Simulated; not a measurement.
# V_Ga-H in GaN (P6_3mc), charge 0

Wanted: the geometry of V_Ga-H at charge 0 in GaN (P6_3mc), and the states that it brings. We take a cell of 72 host atoms with 1 Ga taken out and 1 H put in.

Main program and level: unnamed code; plane-wave PAW DFT, r2SCAN; relaxation and single points of a defect supercell.

## Step 1: Starting point

The cell holds 72 atoms: 35 Ga, 36 N and 1 H. Its edges and angles: a = 9.550 Å, b = 9.550 Å, c = 10.368 Å, α = 90.0°, β = 90.0°, γ = 120.0°. It derives from GaN (space group P6_3mc). Nearest the centre at fractional (0.444, 0.556, 0.500): H72 at 0.92 Å, N11 at 1.95 Å, N42 at 1.95 Å, N34 at 1.95 Å, N39 at 1.95 Å, Ga44 at 3.18 Å, Ga40 at 3.18 Å, Ga13 at 3.18 Å.

Coordinates:

```xyz
72
Lattice="9.5498 0.0000 0.0000 -4.7749 8.2704 0.0000 0.0000 0.0000 10.3677" Properties=species:S:1:pos:R:3 pbc="T T T"
Ga    1.5916    0.9189    2.5873
Ga    0.0000    1.8379    5.1792
N     1.5916    0.9189    4.5405
N     0.0000    1.8379    1.9486
Ga    1.5916    0.9189    7.7711
Ga    0.0000    1.8379   10.3630
N     1.5916    0.9189    9.7243
N     0.0000    1.8379    7.1324
Ga    0.0000    3.6757    2.5873
Ga   -1.5916    4.5947    5.1792
N     0.0000    3.6757    4.5405
N    -1.5916    4.5947    1.9486
Ga    0.0000    3.6757    7.7711
Ga   -1.5916    4.5947   10.3630
N     0.0000    3.6757    9.7243
N    -1.5916    4.5947    7.1324
Ga   -1.5916    6.4325    2.5873
Ga   -3.1833    7.3515    5.1792
N    -1.5916    6.4325    4.5405
N    -3.1833    7.3515    1.9486
Ga   -1.5916    6.4325    7.7711
Ga   -3.1833    7.3515   10.3630
N    -1.5916    6.4325    9.7243
N    -3.1833    7.3515    7.1324
Ga    4.7749    0.9189    2.5873
Ga    3.1833    1.8379    5.1792
N     4.7749    0.9189    4.5405
N     3.1833    1.8379    1.9486
Ga    4.7749    0.9189    7.7711
Ga    3.1833    1.8379   10.3630
N     4.7749    0.9189    9.7243
N     3.1833    1.8379    7.1324
Ga    3.1833    3.6757    2.5873
N     3.1833    3.6757    4.5405
N     1.5916    4.5947    1.9486
Ga    3.1833    3.6757    7.7711
Ga    1.5916    4.5947   10.3630
N     3.1833    3.6757    9.7243
N     1.5916    4.5947    7.1324
Ga    1.5916    6.4325    2.5873
Ga    0.0000    7.3515    5.1792
N     1.5916    6.4325    4.5405
N     0.0000    7.3515    1.9486
Ga    1.5916    6.4325    7.7711
Ga    0.0000    7.3515   10.3630
N     1.5916    6.4325    9.7243
N     0.0000    7.3515    7.1324
Ga    7.9582    0.9189    2.5873
Ga    6.3665    1.8379    5.1792
N     7.9582    0.9189    4.5405
N     6.3665    1.8379    1.9486
Ga    7.9582    0.9189    7.7711
Ga    6.3665    1.8379   10.3630
N     7.9582    0.9189    9.7243
N     6.3665    1.8379    7.1324
Ga    6.3665    3.6757    2.5873
Ga    4.7749    4.5947    5.1792
N     6.3665    3.6757    4.5405
N     4.7749    4.5947    1.9486
Ga    6.3665    3.6757    7.7711
Ga    4.7749    4.5947   10.3630
N     6.3665    3.6757    9.7243
N     4.7749    4.5947    7.1324
Ga    4.7749    6.4325    2.5873
Ga    3.1833    7.3515    5.1792
N     4.7749    6.4325    4.5405
N     3.1833    7.3515    1.9486
Ga    4.7749    6.4325    7.7711
Ga    3.1833    7.3515   10.3630
N     4.7749    6.4325    9.7243
N     3.1833    7.3515    7.1324
H     1.5916    5.4613    4.8780
```

Screening for the image-charge correction: ε∞ = (5.83, 5.83, 6.02), ε0 = (10.10, 10.10, 11.19), computed on the host (DFPT, PBEsol, on the r2SCAN cell), and a cell off the functional's own equilibrium shifts the ionic part.

The cell's shortest repeat is 9.5 Å.

## Step 2: Geometry, r2SCAN

Random displacements of about 0.05 Å break the site symmetry at the start, so that the relaxation can reach a distorted minimum if there is one. Forces are taken at one point at (¼, ¼, ¼).

q0.relax/input.yaml reads:

```yaml
crystal:
  lattice:
    - [3.18327254, 0.0, 0.0]
    - [-1.59163627, 2.75679489, 0.0]
    - [0.0, 0.0, 5.18383161]
  atoms:
    - { symbol: Ga, position: [0.66666667, 0.33333333, 0.49910624] }
    - { symbol: Ga, position: [0.33333333, 0.66666667, 0.99910624] }
    - { symbol: "N", position: [0.66666667, 0.33333333, 0.87589376] }
    - { symbol: "N", position: [0.33333333, 0.66666667, 0.37589376] }
  supercell: [3, 3, 2]
  defects:
    - { vacancy: 33 }
    - { interstitial: { symbol: H, position: [0.496837, 0.660341, 0.470503] } }
basis:
  ecutwfc: 500
  xc_grid: 2
hamiltonian:
  xc: r2scan
  pseudopotentials: { kind: paw, paw: { folder: soft_1 } }
kpoints:
  mp_grid: { grid: [1, 1, 1], shift: [0.25, 0.25, 0.25] }
scf:
  occupations: { method: fixed }
  max_iter: 80
output:
  forces: true
  charged_corrections:
    epsilon: [5.83, 5.83, 6.02]
    static_epsilon: [10.1, 10.1, 11.19]
    defect_position: [0.444444, 0.555556, 0.499553]
relax:
  f_tol: 0.02
  max_steps: 80
  random_displacement: { amplitude: 0.05, seed: 830 }
checkpoint:
  write: "../q0.relax.run"
  compress: false
  write_wavefunctions: true
  write_every: 100000
```

Started as:

```console
> dft run input.yaml --threads 4 --pin off --max-ram 15073MiB --backend cpu --events-out ev --progress --plain --runs-dir out
```

Numbers of over 12 decimals in the logs are rounded to 6 here.

The log of the run:

```text
[... repeated set-up lines and file paths are left out, and long positions are rounded to six places ...]
Engine: dft, aarch64-unknown-linux-gnu
Pseudopotentials: kind: paw
Pseudopotential: Ga, paw, valence charge 13, recommended cutoff 500 eV (meta_gga), soft_1/Ga.paw
Pseudopotential: N, paw, valence charge 5, recommended cutoff 500 eV (meta_gga), soft_1/N.paw
Pseudopotential: H, paw, valence charge 1, recommended cutoff 500 eV (meta_gga), soft_1/H.paw
Functional definition: r2SCAN
  parameter k0 = 0.174
  parameter k1 = 0.065
  parameter a1 = 4.9479
  exchange = r2scan_x(k0 = k0, k1 = k1, a1 = a1)
  correlation = r2scan_c
Crystal: 72 atoms, lattice volume = 818.845 Å³
Basis set: ecut = 500 eV, 20899 PW (Γ), exchange–correlation on 144×144×160 points (8 copies of the dense FFT grid, shifted against one another)
Bands: 390, of which v1, the nominal top of the filled ones, is band 318 counted from 1 (317 counted from 0)
Symmetry: 1 space group operations
k-points: 1
Non-local potential: Ga, projectors of the file, l = 0: 2, l = 1: 2, l = 2: 3, l = 3: 1
Non-local potential: N, projectors of the file, l = 0: 2, l = 1: 2, l = 2: 1
Non-local potential: H, projectors of the file, l = 0: 2, l = 1: 1
PAW form: soft (Blöchl's): semilocal exchange-correlation on the pseudo side does not see the compensation charge
PAW frozen core: Ga, regenerated for the run's functional (the file was generated under x = pbe(κ = 0.804, μ = 0.219515), c = pbe(β = 0.066725))
PAW frozen core: N, regenerated for the run's functional (the file was generated under x = pbe(κ = 0.804, μ = 0.219515), c = pbe(β = 0.066725))
PAW one-centre angular grid: Ga, 590 points (default); XC on 160 Gauss nodes
PAW one-centre angular grid: N, 302 points (default); XC on 160 Gauss nodes
PAW one-centre angular grid: H, 302 points (default); XC on 160 Gauss nodes
Initial density: superposition of atomic densities (chi_scale 0.1, normalization cell, long waves kept (reshape's long-wave potential 0.20 eV rms))
Initial wavefunctions: pseudopotential atomic-orbital guess
Functional: x = r2scan, c = r2scan; τ floored in thin density (d = 2e-4 eV/Å³)
SCF iter   1: F=—  HF=-146586.603466 eV  |F-HF|=—  |Δ(HF+E_count)|=         —  Δρ=1.16e-1  dr2=8.92e1  dr2_τ=9.97e0  ethr=3.10e-3  ⟨swp⟩=4.0  Hψ=1015  notcnv=0  defer=67
preconditioner: auto → Resta (q_TF=auto, 2.616 Å⁻¹)  ε∞=4.4  [insulator: Δε(μ)=0.187 eV  Ē_g=17.832 eV  n_scr=236 (ndim 8)  ℏωp=32.7 eV  f_vac=0.000  ε∞_Penn≈4.4]
SCF iter   2: F=—  HF=-146569.528059 eV  |F-HF|=—  |Δ(HF+E_count)|=    1.71e1  Δρ=5.79e-2  dr2=2.20e1  dr2_τ=1.96e0  ethr=3.10e-3  ⟨swp⟩=3.0  Hψ=747  notcnv=0  defer=70
SCF iter   3: F=—  HF=-146572.635594 eV  |F-HF|=—  |Δ(HF+E_count)|=    3.11e0  Δρ=4.69e-2  dr2=2.42e1  dr2_τ=1.96e0  ethr=3.10e-3  ⟨swp⟩=3.0  Hψ=750  notcnv=0  defer=69
SCF iter   4: F=—  HF=-146570.481004 eV  |F-HF|=—  |Δ(HF+E_count)|=    2.15e0  Δρ=2.99e-2  dr2=1.14e1  dr2_τ=5.28e-1  ethr=3.10e-3  ⟨swp⟩=2.0  Hψ=622  notcnv=0  defer=70
SCF iter   5: F=—  HF=-146570.053915 eV  |F-HF|=—  |Δ(HF+E_count)|=   4.27e-1  Δρ=2.14e-2  dr2=5.33e0  dr2_τ=4.73e-1  ethr=1.79e-3  ⟨swp⟩=2.0  Hψ=438  notcnv=0  defer=70
SCF iter   6: F=—  HF=-146569.745854 eV  |F-HF|=—  |Δ(HF+E_count)|=   3.08e-1  Δρ=1.42e-2  dr2=2.55e0  dr2_τ=3.36e-2  ethr=8.38e-4  ⟨swp⟩=2.0  Hψ=328  notcnv=0  defer=70
SCF iter   7: F=—  HF=-146569.652885 eV  |F-HF|=—  |Δ(HF+E_count)|=   9.30e-2  Δρ=1.03e-2  dr2=1.45e0  dr2_τ=4.63e-2  ethr=4.01e-4  ⟨swp⟩=2.0  Hψ=338  notcnv=0  defer=70
SCF iter   8: F=—  HF=-146569.617744 eV  |F-HF|=—  |Δ(HF+E_count)|=   3.51e-2  Δρ=6.08e-3  dr2=4.75e-1  dr2_τ=2.31e-2  ethr=2.28e-4  ⟨swp⟩=2.0  Hψ=328  notcnv=0  defer=70
SCF iter   9: F=—  HF=-146569.603259 eV  |F-HF|=—  |Δ(HF+E_count)|=   1.45e-2  Δρ=2.56e-3  dr2=9.24e-2  dr2_τ=7.77e-4  ethr=7.46e-5  ⟨swp⟩=2.0  Hψ=328  notcnv=0  defer=70
SCF iter  10: F=—  HF=-146569.601634 eV  |F-HF|=—  |Δ(HF+E_count)|=   1.63e-3  Δρ=1.49e-3  dr2=2.62e-2  dr2_τ=1.50e-3  ethr=1.45e-5  ⟨swp⟩=2.0  Hψ=425  notcnv=0  defer=70
SCF iter  11: F=—  HF=-146569.600852 eV  |F-HF|=—  |Δ(HF+E_count)|=   7.82e-4  Δρ=4.30e-4  dr2=1.80e-3  dr2_τ=6.36e-5  ethr=4.11e-6  ⟨swp⟩=2.0  Hψ=327  notcnv=0  defer=65
SCF iter  12: F=—  HF=-146569.601307 eV  |F-HF|=—  |Δ(HF+E_count)|=   4.55e-4  Δρ=1.99e-4  dr2=4.46e-4  dr2_τ=1.20e-5  ethr=2.83e-7  ⟨swp⟩=2.0  Hψ=414  notcnv=0  defer=65
SCF iter  13: F=—  HF=-146569.601294 eV  |F-HF|=—  |Δ(HF+E_count)|=   1.39e-5  Δρ=7.67e-5  dr2=8.44e-5  dr2_τ=4.04e-6  ethr=7.02e-8  ⟨swp⟩=2.0  Hψ=415  notcnv=0  defer=65
SCF iter  14: F=—  HF=-146569.601291 eV  |F-HF|=—  |Δ(HF+E_count)|=   2.35e-6  Δρ=3.11e-5  dr2=1.20e-5  dr2_τ=9.02e-7  ethr=1.33e-8  ⟨swp⟩=2.0  Hψ=326  notcnv=0  defer=65
SCF iter  15: F=-146569.601290 eV  HF=-146569.601291 eV  |F-HF|=8.01e-7  |Δ(HF+E_count)|=   2.04e-7  Δρ=9.41e-6  dr2=1.08e-6  dr2_τ=1.48e-8  ethr=1.57e-9  ⟨swp⟩=3.0  Hψ=802  notcnv=0
SCF 1 converged in 15 iterations: F = -146569.601290 eV  dr2 = 1.08e-6
  greatest PAW one-centre occupation: 0.994 electrons in one spin orbital (limit 2), on the Ga atom at site 35 (counted from 0), in its partial waves of l = 2
relax step   1: F+E_penalty+E_count = -146569.60129021 eV  Δ(F+E_penalty+E_count) = +0.000e0 eV  max|allowed force component| = 1.525e0 eV/Å  Δτ_max = 0.0000 Å  (15 SCF iters, dr2 threshold 1.00e-5 eV, accepted)
[... the SCF cycles and remarks between the steps are left out from here to the last step ...]
relax step   2: F+E_penalty+E_count = -146571.10715939 eV  Δ(F+E_penalty+E_count) = -1.506e0 eV  max|allowed force component| = 8.958e-1 eV/Å  Δτ_max = 0.1257 Å  (11 SCF iters, dr2 threshold 1.00e-4 eV, accepted)
relax step   3: F+E_penalty+E_count = -146571.59182933 eV  Δ(F+E_penalty+E_count) = -4.847e-1 eV  max|allowed force component| = 1.530e0 eV/Å  Δτ_max = 0.0722 Å  (11 SCF iters, dr2 threshold 5.02e-5 eV, accepted)
relax step   4: F+E_penalty+E_count = -146571.62334155 eV  Δ(F+E_penalty+E_count) = -3.151e-2 eV  max|allowed force component| = 3.839e-1 eV/Å  Δτ_max = 0.0325 Å  (8 SCF iters, dr2 threshold 1.00e-4 eV, accepted)
relax step   5: F+E_penalty+E_count = -146571.62568626 eV  Δ(F+E_penalty+E_count) = -2.345e-3 eV  max|allowed force component| = 5.494e-2 eV/Å  Δτ_max = 0.0096 Å  (7 SCF iters, dr2 threshold 9.28e-6 eV, accepted)
SCF iter   1: F=—  HF=-146571.625453 eV  |F-HF|=—  |Δ(HF+E_count)|=         —  Δρ=3.28e-4  dr2=4.55e-4  dr2_τ=6.09e-4  ethr=5.22e-6  ⟨swp⟩=4.0  Hψ=876  notcnv=0  defer=70
SCF iter   2: F=—  HF=-146571.625785 eV  |F-HF|=—  |Δ(HF+E_count)|=   3.32e-4  Δρ=4.78e-4  dr2=3.05e-3  dr2_τ=1.29e-4  ethr=7.15e-8  ⟨swp⟩=2.0  Hψ=742  notcnv=0  defer=65
SCF iter   3: F=—  HF=-146571.625928 eV  |F-HF|=—  |Δ(HF+E_count)|=   1.43e-4  Δρ=7.74e-4  dr2=8.95e-3  dr2_τ=3.63e-4  ethr=7.15e-8  ⟨swp⟩=2.0  Hψ=609  notcnv=0  defer=65  recentre
SCF iter   4: F=—  HF=-146571.625716 eV  |F-HF|=—  |Δ(HF+E_count)|=   2.12e-4  Δρ=2.56e-4  dr2=9.06e-4  dr2_τ=5.99e-5  ethr=7.15e-8  ⟨swp⟩=2.0  Hψ=610  notcnv=0  defer=65
SCF iter   5: F=—  HF=-146571.625690 eV  |F-HF|=—  |Δ(HF+E_count)|=   2.59e-5  Δρ=3.22e-5  dr2=1.16e-5  dr2_τ=5.65e-7  ethr=7.15e-8  ⟨swp⟩=2.0  Hψ=610  notcnv=0  defer=65
SCF iter   6: F=—  HF=-146571.626208 eV  |F-HF|=—  |Δ(HF+E_count)|=   5.18e-4  Δρ=1.94e-5  dr2=3.66e-6  dr2_τ=3.27e-7  ethr=1.83e-9  ⟨swp⟩=2.0  Hψ=643  notcnv=0  defer=65
SCF iter   7: F=—  HF=-146571.626209 eV  |F-HF|=—  |Δ(HF+E_count)|=   7.28e-7  Δρ=1.14e-5  dr2=1.08e-6  dr2_τ=3.17e-8  ethr=5.75e-10  ⟨swp⟩=2.0  Hψ=643  notcnv=0  defer=65
SCF iter   8: F=-146571.626209 eV  HF=-146571.626209 eV  |F-HF|=1.00e-8  |Δ(HF+E_count)|=   1.46e-7  Δρ=3.25e-6  dr2=9.60e-8  dr2_τ=4.29e-9  ethr=1.57e-11  ⟨swp⟩=3.0  Hψ=1416  notcnv=0
SCF 6 converged in 8 iterations: F = -146571.626209 eV  dr2 = 9.60e-8
relax step   6: F+E_penalty+E_count = -146571.62620897 eV  Δ(F+E_penalty+E_count) = -5.227e-4 eV  max|allowed force component| = 5.218e-3 eV/Å  Δτ_max = 0.0032 Å  (8 SCF iters, accepted)
NSCF: frozen V_eff on 1 k-points
the band table was solved once a step of the walk had ended and its energy, with any forces and stress, was formed, with the checks that follow a solve (1508 applications of the Hamiltonian). They found nothing against the state; [...]
iter 1 solved again at ethr=1.50e-11 eV; its pass at ethr=3.10e-3 eV (dr2=9.53e-8 eV) is discarded
SCF iter   1: F=—  HF=-146571.626209 eV  |F-HF|=—  |Δ(HF+E_count)|=         —  Δρ=3.25e-6  dr2=9.60e-8  dr2_τ=4.29e-9  ethr=1.50e-11  ⟨swp⟩=1.0  Hψ=1084  notcnv=0
SCF iter   2: F=—  HF=-146571.626209 eV  |F-HF|=—  |Δ(HF+E_count)|=   2.70e-8  Δρ=5.69e-6  dr2=4.74e-7  dr2_τ=1.98e-8  ethr=1.50e-11  ⟨swp⟩=4.0  Hψ=1033  notcnv=0  recentre
SCF iter   3: F=—  HF=-146571.626209 eV  |F-HF|=—  |Δ(HF+E_count)|=   2.56e-8  Δρ=9.30e-6  dr2=1.31e-6  dr2_τ=5.38e-8  ethr=1.50e-11  ⟨swp⟩=2.0  Hψ=610  notcnv=0
SCF iter   4: F=—  HF=-146571.626209 eV  |F-HF|=—  |Δ(HF+E_count)|=   1.99e-8  Δρ=3.39e-6  dr2=1.57e-7  dr2_τ=1.02e-8  ethr=1.50e-11  ⟨swp⟩=2.0  Hψ=609  notcnv=0
SCF iter   5: F=-146571.626209 eV  HF=-146571.626209 eV  |F-HF|=2.36e-9  |Δ(HF+E_count)|=   4.05e-9  Δρ=8.59e-7  dr2=6.03e-9  dr2_τ=4.99e-10  ethr=1.50e-11  ⟨swp⟩=2.0  Hψ=1002  notcnv=0
SCF 7 converged in 5 iterations: F = -146571.626209 eV  dr2 = 6.03e-9
NSCF: frozen V_eff on 1 k-points
the band table was solved once a step of the walk had ended and its energy, with any forces and stress, was formed, with the checks that follow a solve (1118 applications of the Hamiltonian). They found nothing against the state; [...]
SCF converged after 5 iterations
Free energy (F): -146571.626209 eV
Harris-Foulkes:  -146571.626209 eV  (|F-HF|=2.36e-9)
Internal energy: -146571.626209 eV  (E = F + TS)
E sigma→0 (E₀):  -146571.626209 eV
Fermi energy:    9.068293 eV
--- Per-component energies (eV) ---
  E_band       = -709.566039
  E_kinetic    = 8551.872490
  E_local      = -51414.545313  (includes V_loc(G=0)·N_el)
  E_nonlocal   = -1818.908413
  E_hartree    = 32268.231102
  E_xc         = -4119.955882
  E_vxc        = -4993.773605  (∫ρ·V_xc dr)
  E_paw        = -75078.737445  (= ΣΔE_a)
  E_vpaw       = -15844.055954  (= ΣTr[D̂ρ^β])
  E_aug_tail   = 0.000764  (compensation charges beyond the density's cutoff)
  E_vtau       = 273.381948  (kinetic-family band-sum trace: ∫τ·v_τ [+ j·A + Jᵃ·Aᵃ] dr)
  E_ewald      = -54935.661892
  E_core_change = -23.921620  (= ΣΔE_core)
  E_smearing   = -0.000000  (= −TS)
  E_closure    = 0.000000  (closes the sum)
  Σ components = -146571.626209   (vs F -146571.626209, Δ=0.00e0)
--- Forces (eV/Å), atoms counted from 1 ---
  atom   1  Ga     0.00042015     0.00114888    -0.00046199
  atom   2  Ga    -0.00064197    -0.00140642     0.00177390
  [... 6 atoms left out ...]
  atom   9  Ga    -0.00056239     0.00078822    -0.00081663
  [... 1 atom left out ...]
  atom  11  N     -0.00325674    -0.00075872     0.00078461
  [... 1 atom left out ...]
  atom  13  Ga    -0.00125459    -0.00029859     0.00283310
  [... 19 atoms left out ...]
  atom  33  Ga     0.00085244     0.00064449     0.00166239
  atom  34  N      0.00302369    -0.00071475    -0.00114856
  [... 4 atoms left out ...]
  atom  39  N      0.00137363     0.00110459    -0.00395595
  atom  40  Ga     0.00043579    -0.00179563    -0.00152779
  [... 1 atom left out ...]
  atom  42  N     -0.00101348     0.00117665     0.00040401
  [... 1 atom left out ...]
  atom  44  Ga    -0.00060539    -0.00057365     0.00524855
  [... 27 atoms left out ...]
  atom  72  H      0.00079332    -0.00339689     0.00156392
  max |Σ_I F_I| component: 2.78e-3 eV/Å
--- Band table (eV) ---
  k-point 0: bands = ["-7.5370", "-7.3512", "-7.2287", "-7.1485", [... 382 left out ...] "18.2808", "18.3543", "18.4555", "18.6184"]
--- Relaxed structure (6 steps of the walk, 6 accepted, 0 SCFs on fresh bases) ---
  F+E_penalty+E_count = -146571.62620897 eV   max|allowed force component| = 5.218e-3 eV/Å
  atoms:
    - { symbol: Ga, position: [0.222200, 0.111115, 0.248847] }
    - { symbol: Ga, position: [0.112060, 0.223600, 0.499434] }
    [... 6 atoms left out ...]
    - { symbol: Ga, position: [0.220862, 0.443297, 0.249754] }
    [... 1 atom left out ...]
    - { symbol: N, position: [0.200338, 0.435126, 0.432340] }
    [... 1 atom left out ...]
    - { symbol: Ga, position: [0.222737, 0.443944, 0.746071] }
    [... 19 atoms left out ...]
    - { symbol: Ga, position: [0.554524, 0.444270, 0.249872] }
    - { symbol: N, position: [0.567009, 0.436312, 0.433529] }
    [... 4 atoms left out ...]
    - { symbol: N, position: [0.444807, 0.554864, 0.701062] }
    - { symbol: Ga, position: [0.554577, 0.776089, 0.246820] }
    [... 1 atom left out ...]
    - { symbol: N, position: [0.557858, 0.783129, 0.435160] }
    [... 1 atom left out ...]
    - { symbol: Ga, position: [0.555317, 0.776517, 0.747844] }
    [... 27 atoms left out ...]
    - { symbol: H, position: [0.498302, 0.665776, 0.467480] }
```

Elapsed: 3.3 min, on 4 threads of Arm Neoverse V2, shared host; peak memory 2.7 GiB; 13 min of CPU time.

Step by step:

| step | energy less that of the first step (eV) | largest force component (eV/Å) |
| --- | --- | --- |
| 1 | 0.0000 | 1.5248 |
| 2 | -1.5059 | 0.8958 |
| 3 | -1.9905 | 1.5300 |
| 4 | -2.0221 | 0.3839 |
| 5 | -2.0244 | 0.0549 |
| 6 | -2.0249 | 0.0052 |

The atoms that moved most (Å, from the sites as typed, ahead of the random displacement, the mean shift of all atoms taken out):

| atom | dx | dy | dz | length |
| --- | --- | --- | --- | --- |
| N11 | -0.163 | -0.075 | -0.053 | 0.187 |
| N34 | 0.150 | -0.066 | -0.041 | 0.169 |
| N39 | 0.008 | -0.004 | 0.141 | 0.141 |
| H72 | -0.010 | 0.047 | -0.027 | 0.055 |
| N42 | -0.002 | 0.046 | -0.024 | 0.052 |
| Ga10 | 0.015 | 0.027 | 0.021 | 0.038 |
| Ga57 | -0.014 | 0.025 | 0.024 | 0.037 |
| Ga13 | 0.009 | -0.002 | -0.031 | 0.033 |

The largest force component ends at 0.0052 eV/Å, within the tolerance of 0.02 eV/Å. The energy fell by 2.02 eV, counted from the randomly displaced start.

The atoms nearest to the centre after the run:

| atom | distance (Å) |
| --- | --- |
| H72 | 0.970 |
| N42 | 1.997 |
| N39 | 2.089 |
| N34 | 2.114 |
| N11 | 2.136 |
| Ga13 | 3.146 |
| Ga36 | 3.155 |
| Ga44 | 3.157 |
| Ga57 | 3.168 |
| Ga10 | 3.170 |
| Ga33 | 3.171 |
| Ga26 | 3.171 |
| Ga2 | 3.172 |
| Ga9 | 3.182 |
| Ga65 | 3.184 |
| Ga41 | 3.190 |

Neighbours of the added atoms: H72: N42 1.03, Ga41 2.46, Ga40 2.46 Å.

(Continued in part 2 of 2.)

[Logs are printed without paths, hosts, clocks, repeated set-up lines and the standing remarks that a program may print on its own settings, such as how far it seeks lower states.]

[Hosts, paths, dates, database ids (printed as entryN), source tags and the programs' standing remarks are cut or masked in the printed files.]

[A defect's name tells the site on which it was built; relaxed atoms can leave that site.]

[For some hosts the program warned that the k-mesh of the response run may be too coarse for force constants and the static dielectric constant; such warnings are not shown here.]
